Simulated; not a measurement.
# Al2O3 (R-3c): Ca_Al, q = −1

Wanted: the geometry of Ca_Al at charge −1 in Al2O3 (R-3c), and the states that it brings. We take a cell of 80 host atoms with 1 Al taken out and 1 Ca put in.

Calculated with an electronic-structure code; plane-wave PAW DFT, PBEsol; relaxation and single points of a defect supercell at fixed charge in a uniform background.

### 1. Starting point

The cell holds 80 atoms: 31 Al, 1 Ca and 48 O. Its edges and angles: a = 10.278 Å, b = 10.278 Å, c = 10.278 Å, α = 55.3°, β = 55.3°, γ = 55.3°. It derives from Al2O3 (space group R-3c). Nearest the centre at fractional (0.426, 0.426, 0.426): Ca2 at 0.00 Å, O49 at 1.86 Å, O20 at 1.86 Å, O26 at 1.86 Å, O47 at 1.97 Å, O25 at 1.97 Å, O18 at 1.97 Å, Al1 at 2.66 Å. The cell carries charge −1.

Coordinates:

```xyz
80
Lattice="4.7733 2.7559 8.6752 -4.7733 2.7559 8.6752 0.0000 -5.5117 8.6752" Properties=species:S:1:pos:R:3 pbc="T T T"
Al    0.0000    0.0000    8.4317
Ca    0.0000    0.0000   11.0876
Al    0.0000    0.0000    1.9253
Al    0.0000    0.0000    4.5811
O     0.9268   -1.3779    5.4220
O     1.6567    0.1137    7.5908
O    -1.6567   -0.1137    5.4220
O     0.7299    1.4916    5.4220
O    -0.7299   -1.4916    7.5908
O    -0.9268    1.3779    7.5908
Al    0.0000   -2.7559   12.7694
Al    0.0000   -2.7559   15.4252
Al    0.0000   -2.7559    6.2629
Al    0.0000   -2.7559    8.9188
O     0.9268   -4.1338    9.7597
O     1.6567   -2.6422   11.9285
O    -1.6567   -2.8696    9.7597
O     0.7299   -1.2642    9.7597
O    -0.7299   -4.2475   11.9285
O    -0.9268   -1.3779   11.9285
Al   -2.3867    1.3779   12.7694
Al   -2.3867    1.3779   15.4252
Al   -2.3867    1.3779    6.2629
Al   -2.3867    1.3779    8.9188
O    -1.4598    0.0000    9.7597
O    -0.7299    1.4916   11.9285
O    -4.0434    1.2642    9.7597
O    -1.6567    2.8696    9.7597
O    -3.1166   -0.1137   11.9285
O    -3.3135    2.7559   11.9285
Al   -2.3867   -1.3779   17.1070
Al   -2.3867   -1.3779   19.7628
Al   -2.3867   -1.3779   10.6005
Al   -2.3867   -1.3779   13.2564
O    -1.4598   -2.7559   14.0973
O    -0.7299   -1.2642   16.2661
O    -4.0434   -1.4916   14.0973
O    -1.6567    0.1137   14.0973
O    -3.1166   -2.8696   16.2661
O    -3.3135    0.0000   16.2661
Al    2.3867    1.3779   12.7694
Al    2.3867    1.3779   15.4252
Al    2.3867    1.3779    6.2629
Al    2.3867    1.3779    8.9188
O     3.3135    0.0000    9.7597
O     4.0434    1.4916   11.9285
O     0.7299    1.2642    9.7597
O     3.1166    2.8696    9.7597
O     1.6567   -0.1137   11.9285
O     1.4598    2.7559   11.9285
Al    2.3867   -1.3779   17.1070
Al    2.3867   -1.3779   19.7628
Al    2.3867   -1.3779   10.6005
Al    2.3867   -1.3779   13.2564
O     3.3135   -2.7559   14.0973
O     4.0434   -1.2642   16.2661
O     0.7299   -1.4916   14.0973
O     3.1166    0.1137   14.0973
O     1.6567   -2.8696   16.2661
O     1.4598    0.0000   16.2661
Al    0.0000    2.7559   17.1070
Al    0.0000    2.7559   19.7628
Al    0.0000    2.7559   10.6005
Al    0.0000    2.7559   13.2564
O     0.9268    1.3779   14.0973
O     1.6567    2.8696   16.2661
O    -1.6567    2.6422   14.0973
O     0.7299    4.2475   14.0973
O    -0.7299    1.2642   16.2661
O    -0.9268    4.1338   16.2661
Al    0.0000    0.0000   21.4446
Al    0.0000    0.0000   24.1004
Al    0.0000    0.0000   14.9382
Al    0.0000    0.0000   17.5940
O     0.9268   -1.3779   18.4349
O     1.6567    0.1137   20.6037
O    -1.6567   -0.1137   18.4349
O     0.7299    1.4916   18.4349
O    -0.7299   -1.4916   20.6037
O    -0.9268    1.3779   20.6037
```

The host's dielectric constants go in as inputs: (3.29, 3.29, 3.26) for the electrons alone, (9.66, 9.66, 11.75) with the ions, from a response run on this crystal (DFPT, PBEsol) at that run's own cell.

The cell's shortest repeat is 9.5 Å.

### 2. Geometry, PBEsol

Random displacements of about 0.05 Å break the site symmetry at the start, so that the relaxation can reach a distorted minimum if there is one. Forces are taken at one point at (¼, ¼, ¼). The cell holds 1 electron more than the neutral one, with a uniform background that keeps it neutral on the whole.

qm1.relax/input.yaml reads:

```yaml
crystal:
  lattice:
    - [2.38665266, 1.37793456, 4.33762254]
    - [-2.38665266, 1.37793456, 4.33762254]
    - [0.0, -2.75586912, 4.33762254]
  atoms:
    - { symbol: Al, position: [0.6479532, 0.6479532, 0.6479532] }
    - { symbol: Al, position: [0.8520468, 0.8520468, 0.8520468] }
    - { symbol: Al, position: [0.1479532, 0.1479532, 0.1479532] }
    - { symbol: Al, position: [0.3520468, 0.3520468, 0.3520468] }
    - { symbol: O, position: [0.44416831, 0.05583169, 0.75] }
    - { symbol: O, position: [0.94416831, 0.25, 0.55583169] }
    - { symbol: O, position: [0.05583169, 0.75, 0.44416831] }
    - { symbol: O, position: [0.75, 0.44416831, 0.05583169] }
    - { symbol: O, position: [0.25, 0.55583169, 0.94416831] }
    - { symbol: O, position: [0.55583169, 0.94416831, 0.25] }
  supercell: [2, 2, 2]
  defects: [{ substitution: { at: 1, symbol: Ca } }]
total_charge: -1
basis:
  ecutwfc: 420
  xc_grid: 2
hamiltonian:
  xc: pbesol
  pseudopotentials: { kind: paw, paw: { folder: soft_1 }, xc_functional: pbe }
kpoints:
  mp_grid: { grid: [1, 1, 1], shift: [0.25, 0.25, 0.25] }
scf:
  occupations: { method: fixed }
  max_iter: 80
output:
  forces: true
  charged_corrections: { epsilon: [3.29, 3.29, 3.26], static_epsilon: [9.66, 9.66, 11.75] }
relax:
  f_tol: 0.02
  max_steps: 80
  random_displacement: { amplitude: 0.05, seed: 3656 }
checkpoint:
  write: "../qm1.relax.run"
  compress: false
  write_wavefunctions: true
  write_every: 100000
```

Launch:

```
dft run input.yaml --threads 4 --pin off --max-ram 7536MiB --backend cpu --events-out ev --progress --plain --runs-dir out
```

Numbers of over 12 decimals in the logs are rounded to 6 here.

The log of the run:

```text
[... repeated set-up lines and file paths are left out, and long positions are rounded to six places ...]
Engine: dft, aarch64-unknown-linux-gnu
Pseudopotentials: kind: paw
Pseudopotential: Al, paw, valence charge 3, recommended cutoff 420 eV (normal), soft_1/Al.paw
Pseudopotential: Ca, paw, valence charge 10, recommended cutoff 420 eV (normal), soft_1/Ca.paw
Pseudopotential: O, paw, valence charge 6, recommended cutoff 420 eV (normal), soft_1/O.paw
Functional definition: PBEsol
  exchange = pbesol_x
  correlation = pbesol_c
Crystal: 80 atoms, lattice volume = 684.717 Å³
Basis set: ecut = 420 eV, 13355 PW (Γ), exchange–correlation on 144×144×144 points (8 copies of the dense FFT grid, shifted against one another)
Bands: 276, of which v1, the nominal top of the filled ones, is band 196 counted from 1 (195 counted from 0)
Symmetry: 1 space group operations
k-points: 1
Non-local potential: Al, projectors of the file, l = 0: 2, l = 1: 2, l = 2: 1
Non-local potential: Ca, projectors of the file, l = 0: 3, l = 1: 2, l = 2: 2
Non-local potential: O, projectors of the file, l = 0: 2, l = 1: 2, l = 2: 1
PAW form: soft (Blöchl's): semilocal exchange-correlation on the pseudo side does not see the compensation charge
PAW frozen core: Al, regenerated for the run's functional, and the local potential with it (the file was generated under x = pbe(κ = 0.804, μ = 0.219515), c = pbe(β = 0.066725))
PAW frozen core: Ca, regenerated for the run's functional, and the local potential with it (the file was generated under x = pbe(κ = 0.804, μ = 0.219515), c = pbe(β = 0.066725))
PAW frozen core: O, regenerated for the run's functional, and the local potential with it (the file was generated under x = pbe(κ = 0.804, μ = 0.219515), c = pbe(β = 0.066725))
PAW one-centre angular grid: Al, 110 points (default); XC on 64 Gauss nodes
PAW one-centre angular grid: Ca, 110 points (default); XC on 64 Gauss nodes
PAW one-centre angular grid: O, 110 points (default); XC on 64 Gauss nodes
Initial density: superposition of atomic densities (chi_scale 0.1, normalization cell, long waves kept (reshape's long-wave potential 0.32 eV rms))
Initial wavefunctions: pseudopotential atomic-orbital guess
Functional: x = pbesol(κ = 0.804, μ = 0.123457), c = pbesol(β = 0.046)
SCF iter   1: F=—  HF=-45116.739713 eV  |F-HF|=—  |Δ(HF+E_count)|=         —  Δρ=1.15e-1  dr2=1.15e2  ethr=3.10e-3  ⟨swp⟩=7.0  Hψ=1044  notcnv=0  defer=77
preconditioner: auto → Resta (q_TF=auto, 2.486 Å⁻¹)  ε∞=3.3  [insulator: Δε(μ)=3.680 eV  Ē_g=18.674 eV  n_scr=174 (ndim 8)  ℏωp=28.0 eV  f_vac=0.000  ε∞_Penn≈3.3]
SCF iter   2: F=—  HF=-45084.757927 eV  |F-HF|=—  |Δ(HF+E_count)|=    3.20e1  Δρ=4.17e-2  dr2=1.22e1  ethr=3.10e-3  ⟨swp⟩=6.0  Hψ=503  notcnv=0  defer=77
SCF iter   3: F=—  HF=-45081.429805 eV  |F-HF|=—  |Δ(HF+E_count)|=    3.33e0  Δρ=1.85e-2  dr2=1.84e0  ethr=3.10e-3  ⟨swp⟩=4.0  Hψ=496  notcnv=0  defer=78
SCF iter   4: F=—  HF=-45081.012646 eV  |F-HF|=—  |Δ(HF+E_count)|=   4.17e-1  Δρ=4.46e-3  dr2=1.01e-1  ethr=4.68e-4  ⟨swp⟩=5.0  Hψ=489  notcnv=0  defer=78
SCF iter   5: F=—  HF=-45081.004389 eV  |F-HF|=—  |Δ(HF+E_count)|=   8.26e-3  Δρ=1.92e-3  dr2=1.74e-2  ethr=2.58e-5  ⟨swp⟩=4.0  Hψ=361  notcnv=0  defer=78
SCF iter   6: F=—  HF=-45081.002823 eV  |F-HF|=—  |Δ(HF+E_count)|=   1.57e-3  Δρ=4.27e-4  dr2=9.50e-4  ethr=4.44e-6  ⟨swp⟩=2.0  Hψ=440  notcnv=0  defer=78
SCF iter   7: F=—  HF=-45081.003728 eV  |F-HF|=—  |Δ(HF+E_count)|=   9.04e-4  Δρ=1.60e-4  dr2=1.38e-4  ethr=2.42e-7  ⟨swp⟩=2.0  Hψ=472  notcnv=0  defer=78
SCF iter   8: F=—  HF=-45081.003734 eV  |F-HF|=—  |Δ(HF+E_count)|=   6.57e-6  Δρ=5.75e-5  dr2=1.78e-5  ethr=3.52e-8  ⟨swp⟩=2.0  Hψ=386  notcnv=0  defer=78
SCF iter   9: F=-45081.003736 eV  HF=-45081.003735 eV  |F-HF|=8.91e-8  |Δ(HF+E_count)|=   1.10e-6  Δρ=1.06e-5  dr2=7.72e-7  ethr=2.55e-9  ⟨swp⟩=4.0  Hψ=754  notcnv=0
SCF 1 converged in 9 iterations: F = -45081.003736 eV  dr2 = 7.72e-7
  greatest PAW one-centre occupation: 0.997 electrons in one spin orbital (limit 2), on the Ca atom at site 1 (counted from 0), in its partial waves of l = 0
relax step   1: F+E_penalty+E_count = -45081.00373555 eV  Δ(F+E_penalty+E_count) = +0.000e0 eV  max|allowed force component| = 8.296e0 eV/Å  Δτ_max = 0.0000 Å  (9 SCF iters, dr2 threshold 1.00e-5 eV, accepted)
[... the SCF cycles and remarks between the steps are left out from here to the last step ...]
relax step   2: F+E_penalty+E_count = -45085.90581475 eV  Δ(F+E_penalty+E_count) = -4.902e0 eV  max|allowed force component| = 2.859e0 eV/Å  Δτ_max = 0.1758 Å  (6 SCF iters, dr2 threshold 1.00e-4 eV, accepted)
relax step   3: F+E_penalty+E_count = -45087.47967627 eV  Δ(F+E_penalty+E_count) = -1.574e0 eV  max|allowed force component| = 4.133e-1 eV/Å  Δτ_max = 0.2000 Å  (6 SCF iters, dr2 threshold 1.00e-4 eV, accepted)
relax step   4: F+E_penalty+E_count = -45087.50834222 eV  Δ(F+E_penalty+E_count) = -2.867e-2 eV  max|allowed force component| = 1.117e-1 eV/Å  Δτ_max = 0.0247 Å  (5 SCF iters, dr2 threshold 1.07e-5 eV, accepted)
relax step   5: F+E_penalty+E_count = -45087.51167231 eV  Δ(F+E_penalty+E_count) = -3.330e-3 eV  max|allowed force component| = 1.055e-2 eV/Å  Δτ_max = 0.0099 Å  (5 SCF iters, dr2 threshold 7.79e-7 eV, accepted)
iter 1 solved again at ethr=8.28e-11 eV; its pass at ethr=3.10e-3 eV (dr2=3.25e-7 eV) is discarded
SCF iter   1: F=—  HF=-45087.511661 eV  |F-HF|=—  |Δ(HF+E_count)|=         —  Δρ=7.45e-6  dr2=3.25e-7  ethr=8.28e-11  ⟨swp⟩=1.0  Hψ=627  notcnv=0  defer=75
SCF iter   2: F=—  HF=-45087.511672 eV  |F-HF|=—  |Δ(HF+E_count)|=   1.17e-5  Δρ=4.23e-6  dr2=1.14e-7  ethr=8.28e-11  ⟨swp⟩=3.0  Hψ=394  notcnv=0  defer=75
SCF iter   3: F=-45087.511672 eV  HF=-45087.511672 eV  |F-HF|=2.14e-8  |Δ(HF+E_count)|=   1.18e-8  Δρ=2.32e-6  dr2=3.10e-8  ethr=2.55e-11  ⟨swp⟩=4.0  Hψ=677  notcnv=0
SCF 6 converged in 3 iterations: F = -45087.511672 eV  dr2 = 3.10e-8
relax step   6: F+E_penalty+E_count = -45087.51167236 eV  Δ(F+E_penalty+E_count) = -5.505e-8 eV  max|allowed force component| = 1.063e-2 eV/Å  Δτ_max = 0.0000 Å  (3 SCF iters, accepted)
NSCF: frozen V_eff on 1 k-points
the band table was solved once a step of the walk had ended and its energy, with any forces and stress, was formed, with the checks that follow a solve (1417 applications of the Hamiltonian). They found nothing against the state; [...]
SCF converged after 3 iterations
Free energy (F): -45087.511672 eV
Harris-Foulkes:  -45087.511672 eV  (|F-HF|=2.14e-8)
Internal energy: -45087.511672 eV  (E = F + TS)
E sigma→0 (E₀):  -45087.511672 eV
Fermi energy:    8.041799 eV
--- Per-component energies (eV) ---
  E_band       = 412.630952
  E_kinetic    = 9361.038770
  E_local      = -16269.442319  (includes V_loc(G=0)·N_el)
  E_nonlocal   = 2918.063249
  E_hartree    = 6134.305457
  E_xc         = -4785.081544
  E_vxc        = -5563.678790  (∫ρ·V_xc dr)
  E_paw        = -22572.269162  (= ΣΔE_a)
  E_vpaw       = -2301.997058  (= ΣTr[D̂ρ^β])
  E_aug_tail   = 0.038127  (compensation charges beyond the density's cutoff)
  E_ewald      = -19876.570175
  E_core_change = 2.405925  (= ΣΔE_core)
  E_smearing   = -0.000000  (= −TS)
  E_closure    = 0.000000  (closes the sum)
  E_deformation_potential = -18.828438  (in the stress; not in F)
  Σ components = -45087.511672   (vs F -45087.511672, Δ=0.00e0)
--- Forces (eV/Å), atoms counted from 1 ---
  atom   1  Al     0.00012551    -0.00020008    -0.00549300
  atom   2  Ca     0.00050416    -0.00055864     0.01063031
  [... 15 atoms left out ...]
  atom  18  O     -0.00329848     0.00078189    -0.00019729
  [... 1 atom left out ...]
  atom  20  O     -0.00130576    -0.00302804    -0.00219269
  [... 4 atoms left out ...]
  atom  25  O      0.00178758     0.00264747     0.00032370
  atom  26  O     -0.00155285     0.00432037    -0.00277619
  [... 20 atoms left out ...]
  atom  47  O      0.00212680    -0.00291262    -0.00097069
  [... 1 atom left out ...]
  atom  49  O      0.00322301    -0.00029225    -0.00398474
  [... 3 atoms left out ...]
  atom  53  Al    -0.00087947     0.00119025     0.00006817
  [... 9 atoms left out ...]
  atom  63  Al    -0.00118703    -0.00026038     0.00109930
  [... 17 atoms left out ...]
  max |Σ_I F_I| component: 3.95e-5 eV/Å
--- Charged-cell corrections in eV (Makov–Payne, q = -1.000 e, ε = [9.660, 9.660, 11.750]) ---
  F (periodic)     = -45087.511672  (uncorrected; the corrections below are reported, never added to it)
  E_corr1          = +0.228800  (monopole, q²α_M/2ε̄L, of the cell on which ε is isotropic)
  F Makov-Payne    = -45087.282873  (F + E_corr1; no measured alignment; for a localised charge, not one spread in a band: unchecked)
  no potential alignment in this run, which stands beside a crystal: run the host's input off dft write-host-input, and read the two finished runs by dft place-levels (neither reads a slab, a wire or a sheet, whose cell leaves a vacuum)
--- Band table (eV) ---
  k-point 0: bands = ["-27.8212", "-11.4423", "-10.9432", "-10.8181", [... 268 left out ...] "20.4835", "20.6348", "20.6538", "20.7757"]
--- Relaxed structure (6 steps of the walk, 6 accepted, 0 SCFs on fresh bases) ---
  F+E_penalty+E_count = -45087.51167236 eV   max|allowed force component| = 1.063e-2 eV/Å
  atoms:
    - { symbol: Al, position: [0.327027, 0.326861, 0.327202] }
    - { symbol: Ca, position: [0.435842, 0.435675, 0.436013] }
    [... 15 atoms left out ...]
    - { symbol: O, position: [0.377697, 0.206710, 0.530410] }
    [... 1 atom left out ...]
    - { symbol: O, position: [0.247330, 0.474573, 0.658174] }
    [... 4 atoms left out ...]
    - { symbol: O, position: [0.206874, 0.530068, 0.377869] }
    - { symbol: O, position: [0.474730, 0.657838, 0.247511] }
    [... 20 atoms left out ...]
    - { symbol: O, position: [0.530233, 0.377539, 0.207052] }
    [... 1 atom left out ...]
    - { symbol: O, position: [0.658010, 0.247166, 0.474906] }
    [... 3 atoms left out ...]
    - { symbol: Al, position: [0.576701, 0.070965, 0.572885] }
    [... 9 atoms left out ...]
    - { symbol: Al, position: [0.572708, 0.576534, 0.071307] }
    [... 17 atoms left out ...]
```

It took 56 s on 4 threads of Arm Neoverse V1, shared host; peak memory 1.4 GiB.

The steps of the relaxation:

| step | energy less that of the first step (eV) | largest force component (eV/Å) |
| --- | --- | --- |
| 1 | 0.0000 | 8.2958 |
| 2 | -4.9021 | 2.8592 |
| 3 | -6.4759 | 0.4133 |
| 4 | -6.5046 | 0.1117 |
| 5 | -6.5079 | 0.0106 |
| 6 | -6.5079 | 0.0106 |

The atoms that moved most (Å, from the sites as typed, ahead of the random displacement, the mean shift of all atoms taken out):

| atom | dx | dy | dz | length |
| --- | --- | --- | --- | --- |
| O49 | 0.304 | -0.008 | 0.042 | 0.307 |
| O20 | -0.159 | -0.259 | 0.042 | 0.306 |
| O26 | -0.145 | 0.267 | 0.042 | 0.306 |
| Ca2 | 0.000 | 0.000 | 0.253 | 0.253 |
| O25 | -0.084 | -0.050 | -0.091 | 0.133 |
| O18 | 0.085 | -0.047 | -0.091 | 0.133 |
| O47 | -0.002 | 0.098 | -0.091 | 0.133 |
| O80 | 0.073 | -0.034 | -0.017 | 0.082 |

The largest force component ends at 0.0106 eV/Å, within the tolerance of 0.02 eV/Å. The energy fell by 6.51 eV, counted from the randomly displaced start.

Neighbours of Ca2 at the end:

| atom | distance (Å) |
| --- | --- |
| O26 | 2.062 |
| O20 | 2.062 |
| O49 | 2.062 |
| O47 | 2.276 |
| O18 | 2.276 |
| O25 | 2.276 |
| Al1 | 2.832 |
| Al33 | 2.876 |
| Al63 | 2.876 |
| Al53 | 2.876 |

[end of part 1 of 2]

[Logs are printed without paths, hosts, clocks, repeated set-up lines and the standing remarks that a program may print on its own settings, such as how far it seeks lower states.]

[Hosts, paths, dates, database ids (printed as entryN), source tags and the programs' standing remarks are cut or masked in the printed files.]

[A defect's name tells the site on which it was built; relaxed atoms can leave that site.]

[For some hosts the program warned that the k-mesh of the response run may be too coarse for force constants and the static dielectric constant; such warnings are not shown here.]
